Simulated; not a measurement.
# Sn2SeS (model structure) sheet: optical absorption, part 2 of 2

Wanted: the polarisability per area and the absorbance of a Sn2SeS (model structure) sheet. The structure is a model built here, which may or may not match a known phase.

DFT, PBE, plane-wave PAW, default files, scalar-relativistic, independent-particle optical response without local fields.

So far: Starting point; Relaxation.

## Step 3: Ground state and bands

The self-consistent density comes first; it also tells whether there is a gap, which decides the occupations and the need for a Drude term.

This step: DFT, PBE, plane-wave PAW, default files, scalar-relativistic, ground state.

Input file input.yaml:

```yaml
crystal:
  lattice:
    - [4.4133488213, 0.0, 0.0]
    - [0.0, 4.1818810384, 0.0]
    - [0.0, 0.0, 29.8127387099]
  atoms:
    - { symbol: Sn, position: [0.0299105333, 0.0, 0.3633517484] }
    - { symbol: Sn, position: [0.4930804, 0.5, 0.2695098318] }
    - { symbol: Se, position: [0.5841014977, 0.5, 0.3598982699] }
    - { symbol: S, position: [0.0911075691, 0.0, 0.276861179] }
  periodic: [true, true, false]
kpoints:
  mp_grid: { grid: [6, 7, 1] }
  band_path:
    path:
      - [0.0, 0.0, 0.0]
      - [-0.5, 0.0, 0.0]
      - [-0.5, -0.5, 0.0]
      - [0.0, -0.5, 0.0]
      - [0.0, 0.0, 0.0]
      - [-0.5, -0.5, 0.0]
    npoints: 12
scf:
  occupations: { method: fermi_dirac, width: 0.05 }
  n_extra_bands: 8
hamiltonian:
  xc: pbe
  pseudopotentials: { kind: paw }
output:
  forces: true
  stress: true
  populations: true
  write_bands: true
  write_density: true
  write_potential: true
  elf: true
  volumetric_format: npy
```

Launch:

```
> dft run input.yaml --threads 4 --pin off --max-ram 8192MiB --backend cpu --events-out ev --progress --plain --runs-dir out
```

Numbers of over 12 decimals in the logs are rounded to 6 here.

The program printed:

```text
[...]
Crystal: 4 atoms, lattice volume = 550.227 Å³
Basis set: ecut = 420 eV, 10709 PW (Γ), exchange–correlation on 60×60×400 points (8 copies of the dense FFT grid, shifted against one another)
Bands: 33, of which v1, the nominal top of the filled ones, is band 25 counted from 1 (24 counted from 0)
Symmetry: 2 space group operations
[...]
k-points: 16 of 42 (time reversal used)
[...]
SCF iter   1: F=—  HF=-18421.153771 eV  |F-HF|=—  |Δ(HF+E_count)|=         —  Δρ=8.79e-4  dr2=1.10e-2  ethr=1.77e-3  ⟨swp⟩=13.8  Hψ=3627  notcnv=0
[...]
SCF iter   8: F=-18421.152513 eV  HF=-18421.152513 eV  |F-HF|=1.19e-8  |Δ(HF+E_count)|=   2.69e-7  Δρ=2.22e-6  dr2=4.82e-8  ethr=2.00e-10  ⟨swp⟩=25.8  Hψ=5528  notcnv=0
SCF 1 converged in 8 iterations: F = -18421.152513 eV  dr2 = 4.82e-8
[...]
NSCF: frozen V_eff on 61 k-points
SCF converged after 8 iterations
Free energy (F): -18421.152513 eV
[...]
Internal energy: -18421.152513 eV  (E = F + TS)
E sigma→0 (E₀):  -18421.152513 eV
Entropy (-TS):   -0.000000 eV (-0.000 meV/atom)
Fermi energy:    -3.963021 eV
[...]
--- Forces (eV/Å), atoms counted from 1 ---
  atom   1  Sn     0.00525359     0.00000000     0.00619168
  atom   2  Sn    -0.00192676     0.00000000    -0.00916252
  atom   3  Se    -0.00127286     0.00000000     0.00165599
  atom   4  S     -0.00203180     0.00000000     0.00132255
  max |Σ_I F_I| component: 2.22e-5 eV/Å
--- 2D stress c σ (N/m, compression-positive) ---
       -0.037502       0.000000       0.000000
        0.000000      -0.034373       0.000000
        0.000000       0.000000       0.000000
  P = ½ c Tr σ = -0.0359 N/m
--- Band table (eV; the first three rows and the last of 16) ---
  k-point 0: bands = [... 21 lower, -7.5151, -6.2631, -6.2539, -4.9160, -2.8862, -1.4669, -0.6799, -0.4659, ... 4 higher]
  k-point 1: bands = [... 21 lower, -7.2928, -6.2771, -5.8491, -4.9987, -2.7694, -1.3915, -1.1377, -0.7115, ... 4 higher]
  k-point 2: bands = [... 21 lower, -6.8625, -6.1616, -5.3172, -5.1237, -2.6259, -2.3887, -1.7715, -1.3500, ... 4 higher]
  k-point 15: bands = [... 21 lower, -7.6815, -7.5039, -6.2466, -5.9484, -1.2755, -1.0509, -0.1687, 0.0050, ... 4 higher]
  the weakly bound empty levels are not read free of the cell's end (no_gap_told)
--- Löwdin populations: 4 sites ---
  site symbol       q [e]
     0     Sn     13.5875
     1     Sn     13.5447
     2     Se     16.3231
     3      S      6.4071
  spilling = 0.002753 (of n_electrons = 50.000000)
```

The job ended after 14 s (4 threads of Intel Xeon Platinum 8488C (Sapphire Rapids), shared host; peak memory 1.3 GiB; 54 s of CPU time).

The column dr2 measures how far the density is from self-consistency, as an energy; F and HF (Harris–Foulkes) agree once it is small.

Numbers from this step:

```
free energy                  : -18421.1525 eV
Fermi energy                 : -3.963 eV
gap by band count            : 1.301 eV
electrons                    : 50
symmetry operations          : 2
gap on the path              : 1.171 eV
least direct gap on the path : 1.259 eV
```

There is a gap, 1.17 eV on the path, so no carriers' term is needed. The cell is left with forces up to 0.01 eV/Å after its relaxation.

Electronic bands along the path, in eV, zero at the Fermi level; v1 is the highest filled band, c1 the lowest empty one:

```csv
point,v4,v3,v2,v1,c1,c2,c3,c4
Γ,-3.55,-2.30,-2.29,-0.95,1.08,2.50,3.28,3.50
halfway,-2.89,-2.12,-1.37,-1.15,1.47,1.56,2.58,2.70
X,-2.69,-2.04,-1.12,-0.65,1.08,1.08,1.92,2.31
halfway,-3.04,-2.71,-1.90,-1.70,2.03,2.23,3.06,3.23
S,-3.76,-3.75,-2.28,-1.99,2.73,2.98,3.89,4.03
halfway,-3.02,-2.92,-1.94,-1.85,1.99,2.04,3.04,3.10
Y,-2.60,-2.23,-1.37,-0.81,0.77,1.14,1.63,2.11
halfway,-3.02,-2.22,-1.42,-1.19,1.45,1.65,2.39,2.85
Γ,-3.55,-2.30,-2.29,-0.95,1.08,2.50,3.28,3.50
halfway,-3.12,-2.21,-1.73,-0.89,1.26,1.98,2.13,3.39
S,-3.76,-3.75,-2.28,-1.99,2.73,2.98,3.89,4.03
```

Electrostatic potential energy in the ca plane at fractional y = 0.000, with atoms of Sn and S within 0.2 Å of it. With pseudopotentials it is smooth inside the atoms' cores, unlike the true potential.

Ten even steps from '0' (-24 eV) to '9' (0 eV), each cell a mean:
```
99999999999999998300377228932789999999999999
99999999999999999877888510115899999999999999
99999999999999999999999865568899999999999999
99999999999999999999999988889999999999999999
99999999999999999999999999999999999999999999
99999999999999999999999999999999999999999999
99999999999999999999999999999999999999999999
99999999999999999877899987889999999999999999
99999999999999998522588753357999999999999999
99999999999999996000057512214899999999999999
99999999999999994000036239952799999999999999
99999999999999995000046169971689999999999999
```
Atoms in or near the plane, at fractional coordinates: Sn at (0.36, 0.03), S at (0.28, 0.09).

ELF in the ca plane at fractional y = 0.000, with atoms of Sn and S within 0.2 Å of it. It is the smooth field of the valence electrons, not physical close to the nuclei.

Ten even steps from '0' (0.00) to '9' (0.90), each cell a mean:
```
00000000000001479999984220024676410000000000
00000000000000147899852233344553100000000000
00000000000000013455421122333320000000000000
00000000000000000111000011111000000000000000
00000000000000000000000000000000000000000000
00000000000000000011000000000000000000000000
00000000000000001233310001110000000000000000
00000000000000024677641112333210000000000000
00000000000000247898874223456653100000000000
00000000000001479865885233345787410000000000
00000000000002589811796320025788520000000000
00000000000002589954895210014688520000000000
```
Atoms in or near the plane, at fractional coordinates: Sn at (0.36, 0.03), S at (0.28, 0.09).

## Step 4: Spectrum

The spectrum is a sum over vertical transitions between filled and empty bands at the fixed density, so many empty bands are needed.

This step: DFT, PBE, plane-wave PAW, default files, scalar-relativistic, independent-particle optical response without local fields.

input.yaml, the sections that differ from step 3:

```yaml
kpoints:
  mp_grid: { grid: [6, 7, 1] }
scf:
  occupations: { method: fixed }
output:
  optics:
    e_range: [0, 10]
    de: 0.05
    sigma: 0.1
    nscf_kmesh: { grid: [12, 12, 1] }
    bands: { spectra_wanted_up_to: 10 }
# crystal, hamiltonian: as in step 3
```

The program printed:

```text
[...]
Crystal: 4 atoms, lattice volume = 550.227 Å³
Basis set: ecut = 420 eV, 10709 PW (Γ)
Bands: 30, of which v1, the nominal top of the filled ones, is band 25 counted from 1 (24 counted from 0)
Symmetry: 2 space group operations
[...]
k-points: 16 of 42 (time reversal used)
[...]
SCF iter   1: F=—  HF=-18421.155155 eV  |F-HF|=—  |Δ(HF+E_count)|=         —  Δρ=8.16e-4  dr2=9.44e-3  ethr=1.77e-3  ⟨swp⟩=8.0  Hψ=2128  notcnv=0  defer=47
[...]
SCF iter  14: F=-18421.152549 eV  HF=-18421.152549 eV  |F-HF|=7.28e-11  |Δ(HF+E_count)|=  7.28e-12  Δρ=3.37e-9  dr2=1.15e-13  ethr=1.00e-12  ⟨swp⟩=18.1  Hψ=2217  notcnv=0
SCF 1 converged in 14 iterations: F = -18421.152549 eV  dr2 = 1.15e-13
[...]
output.optics: what the bands over the 76 summed would add to eps1, eps2 and the energy-loss function is held between a lower and an upper bound (8 Lanczos steps). eps1, eps2 and their loss function (loss_summed_bands) are given on every row as the summed bands alone make them. Along an axis, on a row where the two bounds hold the loss function to about 1 % of the greater of itself and 0.5 % of |1/eps|, its cell (loss_completed) is given, with the completed eps1 and eps2 that it is formed of (a cell that is left empty reads nan in the table and null in the record). The two bounds hold it so along every axis on all 201 rows up to 10.000 eV. [rest of the remark cut]
SCF converged after 14 iterations
Free energy (F): -18421.152549 eV
[...]
Internal energy: -18421.152549 eV  (E = F + TS)
E sigma→0 (E₀):  -18421.152549 eV
Fermi energy:    -4.609574 eV
[...]
--- Band table (eV; the first three rows and the last of 16) ---
  k-point 0: bands = [... 21 lower, -7.5149, -6.2630, -6.2538, -4.9159, -2.8859, -1.4667 (-1.4667°), -0.6792 (-0.6800°), -0.4657, ... 1 higher]
  k-point 1: bands = [... 21 lower, -7.2927, -6.2770, -5.8490, -4.9986, -2.7691, -1.3913 (-1.3913°), -1.1375 (-1.1374°), -0.7113, ... 1 higher]
  k-point 2: bands = [... 21 lower, -6.8624, -6.1615, -5.3171, -5.1236, -2.6258, -2.3884, -1.7713, -1.3499, ... 1 higher]
  k-point 15: bands = [... 21 lower, -7.6814, -7.5038, -6.2466, -5.9483, -1.2753, -1.0508, -0.1685, 0.0051, ... 1 higher]
  ° read free of the cell's end (the report's vacuum.weakly_bound_levels)
```

Elapsed: 1.7 min, on 4 threads; peak memory 2.6 GiB; 6.8 min of CPU time.

This step gave:

* static polarisability along x: 7.882 Å
* onset (0.5 % absorbance, or the direct gap if higher): 1.259 eV
* strongest absorbance peak: 2.206 eV
* peak absorbance: 24.60 %
* least direct gap on the mesh: 1.259 eV
* bands summed: 76
* spectra valid up to: 14.72 eV
* program's estimate of the k-sum error in Im epsilon: 0.08 %
* electrons in the f-sum: 20.94

The absorbance of the free sheet has structure finer than the step of the table below, so its rows give means over 0.25 eV, whole bins alone (the curve runs from 0 to 10 eV). Peaks (eV: height): E ∥ x 2.200: 24.6, 2.900: 19.2, 3.550: 16.7, 8.000: 9.81; E ∥ y 2.200: 22.3, 2.900: 19.4, 3.550: 16.7, 7.900: 10.4.

Absorbance of the free sheet against photon energy; means over each step:

```
photon energy (eV)  E ∥ x (%)  E ∥ y (%)
              0.75          0          0
              1.00     0.0300     9.3e-4
              1.25       2.18      0.423
              1.50       3.66       4.87
              1.75       3.40       6.23
              2.00       11.3       9.92
              2.25       22.0       20.4
              2.50       16.9       17.6
              2.75       14.4       16.5
              3.00       17.3       16.7
              3.25       12.5       12.0
              3.50       15.1       15.4
              3.75       12.7       14.1
              4.00       10.7       11.6
              4.25       10.7       11.0
              4.50       9.42       9.35
              4.75       8.20       8.79
              5.00       8.18       9.11
              5.25       7.58       8.15
              5.50       6.64       7.48
              5.75       6.63       7.73
              6.00       6.76       8.62
              6.25       7.55       7.85
              6.50       7.43       8.64
              6.75       7.71       8.26
              7.00       6.95       6.43
              7.25       6.65       5.78
              7.50       6.95       6.22
              7.75       6.00       6.94
              8.00       9.18       9.04
              8.25       7.73       7.26
              8.50       7.41       7.35
              8.75       7.75       7.67
              9.00       7.03       6.09
              9.25       6.14       5.50
              9.50       5.84       4.88
              9.75       5.00       4.30
```

The Im polarisability per area has structure finer than the step of the table below, so its rows give means over 0.25 eV, whole bins alone (the curve runs from 0 to 10 eV). Peaks (eV: height): E ∥ x 2.200: 24.0, 2.900: 13.1; E ∥ y 2.200: 21.0, 2.900: 13.2, 3.550: 8.96.

Im polarisability per area against photon energy; means over each step:

| photon energy (eV) | E ∥ x (Å) | E ∥ y (Å) |
| --- | --- | --- |
| 0.75 | 0 | 0 |
| 1.00 | 0.0421 | 0.00130 |
| 1.25 | 2.73 | 0.503 |
| 1.50 | 4.02 | 5.34 |
| 1.75 | 3.16 | 6.02 |
| 2.00 | 10.4 | 8.83 |
| 2.25 | 20.3 | 18.4 |
| 2.50 | 13.0 | 13.7 |
| 2.75 | 9.73 | 11.4 |
| 3.00 | 11.2 | 10.7 |
| 3.25 | 6.99 | 6.64 |
| 3.50 | 8.09 | 8.22 |
| 3.75 | 6.16 | 6.94 |
| 4.00 | 4.76 | 5.21 |
| 4.25 | 4.43 | 4.62 |
| 4.50 | 3.65 | 3.62 |
| 4.75 | 2.97 | 3.20 |
| 5.00 | 2.81 | 3.16 |
| 5.25 | 2.46 | 2.66 |
| 5.50 | 2.04 | 2.31 |
| 5.75 | 1.94 | 2.29 |
| 6.00 | 1.90 | 2.48 |
| 6.25 | 2.06 | 2.15 |
| 6.50 | 1.94 | 2.29 |
| 6.75 | 1.95 | 2.11 |
| 7.00 | 1.68 | 1.55 |
| 7.25 | 1.54 | 1.33 |
| 7.50 | 1.57 | 1.39 |
| 7.75 | 1.30 | 1.52 |
| 8.00 | 1.99 | 1.96 |
| 8.25 | 1.60 | 1.49 |
| 8.50 | 1.48 | 1.47 |
| 8.75 | 1.51 | 1.50 |
| 9.00 | 1.32 | 1.14 |
| 9.25 | 1.11 | 0.990 |
| 9.50 | 1.03 | 0.851 |
| 9.75 | 0.850 | 0.726 |

The Re polarisability per area by photon energy:

```
photon energy (eV)  E ∥ x (Å)  E ∥ y (Å)
               0.0       7.88       7.94
               0.5       8.26       8.29
               1.0       10.0       9.77
               1.5       9.85       14.3
               2.0       18.5       15.7
               2.5      -1.20       1.01
               3.0      -2.86      -3.53
               3.5     -0.929     -0.510
               4.0      -2.82      -3.10
               4.5      -2.78      -2.70
               5.0      -1.91      -2.04
               5.5      -1.72      -1.72
               6.0      -1.13      -1.32
               6.5      -1.02      -1.16
               7.0      -1.44      -1.76
               7.5      -1.26      -1.04
               8.0     -0.922      -1.52
               8.5      -1.14      -1.28
               9.0      -1.36      -1.59
               9.5      -1.31      -1.38
              10.0      -1.13      -1.17
```

## Step 5: Static response with local fields

Perturbation theory gives the static response with local fields and the functional's kernel, and it needs no empty bands.

This step: DFT, PBE, plane-wave PAW, default files, scalar-relativistic, static field response by perturbation theory with local fields.

Changes to input.yaml since step 4:

```diff
@@ -18,8 +18,2 @@
   pseudopotentials: { kind: paw }
-output:
-  optics:
-    e_range: [0, 10]
-    de: 0.05
-    sigma: 0.1
-    nscf_kmesh: { grid: [12, 12, 1] }
-    bands: { spectra_wanted_up_to: 10 }
+dielectric: {}
```

The program printed:

```text
[...]
Crystal: 4 atoms, lattice volume = 550.227 Å³
Basis set: ecut = 420 eV, 10709 PW (Γ), exchange–correlation on 60×60×400 points (8 copies of the dense FFT grid, shifted against one another)
Bands: 30, of which v1, the nominal top of the filled ones, is band 25 counted from 1 (24 counted from 0)
Symmetry: 2 space group operations
k-points: 22 of 42 (irreducible under 1 space group operation, time reversal used)
[...]
SCF iter   1: F=—  HF=-18421.154959 eV  |F-HF|=—  |Δ(HF+E_count)|=         —  Δρ=8.15e-4  dr2=9.36e-3  ethr=1.77e-3  ⟨swp⟩=8.0  Hψ=2933  notcnv=0  defer=66
[...]
SCF iter  12: F=-18421.152513 eV  HF=-18421.152513 eV  |F-HF|=1.20e-10  |Δ(HF+E_count)|=  4.84e-10  Δρ=3.17e-8  dr2=6.12e-11  ethr=1.00e-12  ⟨swp⟩=2.4  Hψ=1316  notcnv=0
SCF 1 converged in 12 iterations: F = -18421.152513 eV  dr2 = 6.12e-11
[...]
DFPT response loops at Γ: preconditioner auto → none (the input reference at scf.mixing.eps_inf says where Resta's filter doesn't serve); β = 0.50; Broyden in place of MSR1
── the response to a field inside a basis, on 12×12×1 k-points: an SCF that follows is theirs, and a resumed run solves both again ──
Bands: 26, of which v1, the nominal top of the filled ones, is band 25 counted from 1 (24 counted from 0)
k-points: 36 of 144 (time reversal used)
[...]
Eigensolver: Dense (36 Hₖ)
SCF iter   1: F=—  HF=-18421.135594 eV  |F-HF|=—  |Δ(HF+E_count)|=         —  Δρ=7.37e-5  dr2=2.21e-5  ethr=1.00e-1
[...]
SCF iter   5: F=-18421.135605 eV  HF=-18421.135605 eV  |F-HF|=3.15e-8  |Δ(HF+E_count)|=   1.52e-7  Δρ=2.04e-6  dr2=2.03e-8  ethr=1.33e-9
SCF 1 converged in 5 iterations: F = -18421.135605 eV  dr2 = 2.03e-8
[...]
SCF converged after 12 iterations
Free energy (F): -18421.152513 eV
[...]
Internal energy: -18421.152513 eV  (E = F + TS)
E sigma→0 (E₀):  -18421.152513 eV
Fermi energy:    -4.609659 eV
[...]
--- Band table (eV; the first three rows and the last of 22) ---
  k-point 0: bands = [... 21 lower, -7.5150, -6.2631, -6.2538, -4.9160, -2.8862, -1.4668 (-1.4668°), -0.6801 (-0.6809°), -0.4659, ... 1 higher]
  k-point 1: bands = [... 21 lower, -7.2928, -6.2771, -5.8491, -4.9987, -2.7694, -1.3914 (-1.3914°), -1.1376 (-1.1376°), -0.7115, ... 1 higher]
  k-point 2: bands = [... 21 lower, -6.8625, -6.1616, -5.3172, -5.1237, -2.6259, -2.3887, -1.7714, -1.3500, ... 1 higher]
  k-point 21: bands = [... 21 lower, -7.6815, -7.5039, -6.2466, -5.9484, -1.2754, -1.0510, -0.1686, 0.0050, ... 1 higher]
  ° read free of the cell's end (the report's vacuum.weakly_bound_levels)
--- Dielectric response (ions clamped): 3 representative field directions + reference, inside a basis on a mesh of 144 k-points (Σ response iterations 21) ---
  ε∞ (high-frequency dielectric tensor):
        4.105155     0.000000     0.000554
        0.000000     4.179466     0.000000
        0.000554     0.000000     1.180689
  α∞ (the layer's polarisability for a field applied outside it; Å, Gaussian; ε∞ is over the cell's 29.813 Å):
        7.366739     0.000000     0.001314
        0.000000     7.543036     0.000000
        0.001314     0.000000     0.428671
  Born effective charges Z* (e; rows j = field, columns β = displacement):
    site 0:
         4.47475    0.00000   -0.40936
         0.00000    4.50622    0.00000
         0.01167    0.00000    0.24372
    site 1:
         2.94185    0.00000    0.52663
         0.00000    3.87521    0.00000
        -0.01689    0.00000    0.26926
    site 2:
        -4.16636    0.00000   -0.76577
         0.00000   -4.19998    0.00000
        -0.04622    0.00000   -0.25556
    site 3:
        -3.25024    0.00000    0.64850
         0.00000   -4.18145    0.00000
         0.05144    0.00000   -0.25742
  Z* charge neutrality: 4.956e-3 e pre-enforcement
  solved inside a basis spanned on kpoints, on 12×12×1 k-points, its susceptibility summed on 14×16×2: ε∞ is read to err by 1.9e-2, Z* by 4.2e-2 e (field_mesh: kpoints solves on kpoints); Z* is corrected for what the basis lacks
```

Run time: 1.7 min. Hardware: 4 threads; peak memory 2.5 GiB.

Read-outs, printed or worked out from the files:

* static polarisability along x: 7.367 Å

Polarisability per area with local fields (Å):

```
7.37 0.00 0.00
0.00 7.54 0.00
0.00 0.00 0.43
```

Diagonal elements. Born, by row:

```
atom  Z*xx (e)  Z*yy (e)  Z*zz (e)
 Sn1     4.475     4.506     0.244
 Sn2     2.942     3.875     0.269
 Se3    -4.166      -4.2    -0.256
  S4     -3.25    -4.181    -0.257
```

The principal values of the polarisability per area with local fields are 0.43, 7.37 and 7.54 Å.

## Step 6: Outcome

```
gap on the path                                                   : 1.17 eV
least direct gap on the path                                      : 1.26 eV
static polarisability along x                                     : 7.88 Å
onset (0.5 % absorbance, or the direct gap if higher)             : 1.26 eV
strongest absorbance peak                                         : 2.21 eV
peak absorbance                                                   : 24.6 %
static polarisability along x (static response with local fields) : 7.37 Å
```

In words: At this level (PBE, independent particles) the Sn2SeS sheet has a static in-plane polarisability of 7.88 Å (7.37 Å with local fields) and absorbs 23.4 % of green light at normal incidence (E ∥ x). The gap is indirect (1.17 eV), so absorption without phonons can begin only at the direct gap of 1.26 eV. Lines 0.1 eV wide carry a tail of absorption under the direct gap, past the threshold already at 1.16 eV. In the base run the highest peak of the absorbance is 24.6 % of normally incident light, at 2.21 eV (E ∥ x, up to 10 eV). With local fields and the functional's kernel the static response is 7.37 against 7.88 for independent particles (-7 %). In the base spectrum excitons and phonon-assisted transitions are missing, and so are local fields; PBE gaps are as a rule too small, which pulls the onset down and the polarisability up. In the base run ε includes the program's bounded estimate of what the bands above those summed add. Spin-orbit coupling is left out although heavy atoms are present. In the base run the cell is 29.8 Å high, and the in-plane polarisability is (ε − 1) times that height over 4π; a run in another cell uses its own height.

[Logs are printed without paths, hosts, clocks, repeated set-up lines and the standing remarks that a program may print on its own settings, such as how far it seeks lower states.]

[Hosts, paths, dates, database ids (printed as entryN), source tags and the programs' standing remarks are cut or masked in the printed files.]
